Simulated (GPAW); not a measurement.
Records of electronic-structure calculations.

```json
{"subject": "Core-hole calculation of the O K edge in CsLiMoO4 (F-43m)", "lattice_ang": [[0.0, 4.196, 4.196], [4.196, 0.0, 4.196], [4.196, 4.196, 0.0]], "atoms": [["Cs", 0.25, 0.25, 0.25], ["Mo", 0.75, 0.75, 0.75], ["O", 0.6288, 0.1136, 0.6288], ["O", 0.1136, 0.6288, 0.6288], ["O", 0.6288, 0.6288, 0.6288], ["O", 0.6288, 0.6288, 0.1136], ["Li", 0.5, 0.5, 0.5]], "method": "X-ray absorption from dipole matrix elements to empty bands, plane-wave PAW LDA (and 1 further level or step)", "program": "GPAW 26.7.0", "settings_of_one_run": "absorber element O, edge K, core hole FCH, cutoff 500 eV, 4×4×4 k-mesh, smearing width 0.02 eV, charge keyword 0 e, hole distance 5.934 Å, k mesh spectrum 5×5×5, empty bands 96, core width tabulated 0.1559 eV", "cost": "4 runs, 1.7 min in all on 4 MPI ranks of Intel Xeon Platinum 8488C (Sapphire Rapids), shared host (the runs of this entry)", "notes": "The holes are only 5.9 Å apart, so the shape is probably not converged with cell size; no larger cell was run here. The mesh is coarse (0.26 Å⁻¹ between points), so small maxima may be mesh ripples. The structure is a computed Materials Project entry and may be a hypothetical form.", "results": {"absorber_and_edge": "O K, atom 3 of the ground-state input (counted from 1)", "surroundings": "1 Mo at 1.76 Å and 1 Li at 1.87 Å (linear, site symmetry 3m)", "highest_intensity_below_16_ev": "1.8 eV above the zero, height 3.35", "photon_energy_of_the_zero_with_the_added_terms": "525.9 eV (raw 534.7 eV; LDA puts this hole about 4 eV below PBE, itself good to a few eV)"}}
```

[Logs are printed without paths, hosts, clocks, repeated set-up lines and the standing remarks that a program may print on its own settings, such as how far it seeks lower states.]

[Hosts, paths, dates, database ids (printed as entryN), source tags and the programs' standing remarks are cut or masked in the printed files.]

[Lists of maxima count a maximum above −3 eV only where it reaches 4 % of the highest in the window and stands out from its surroundings by 2 % of it (1.5 % where it reaches 55 %); shoulders and weaker maxima are passed over, and of the rest the first, up to two pre-edge ones and the few strongest are named.]
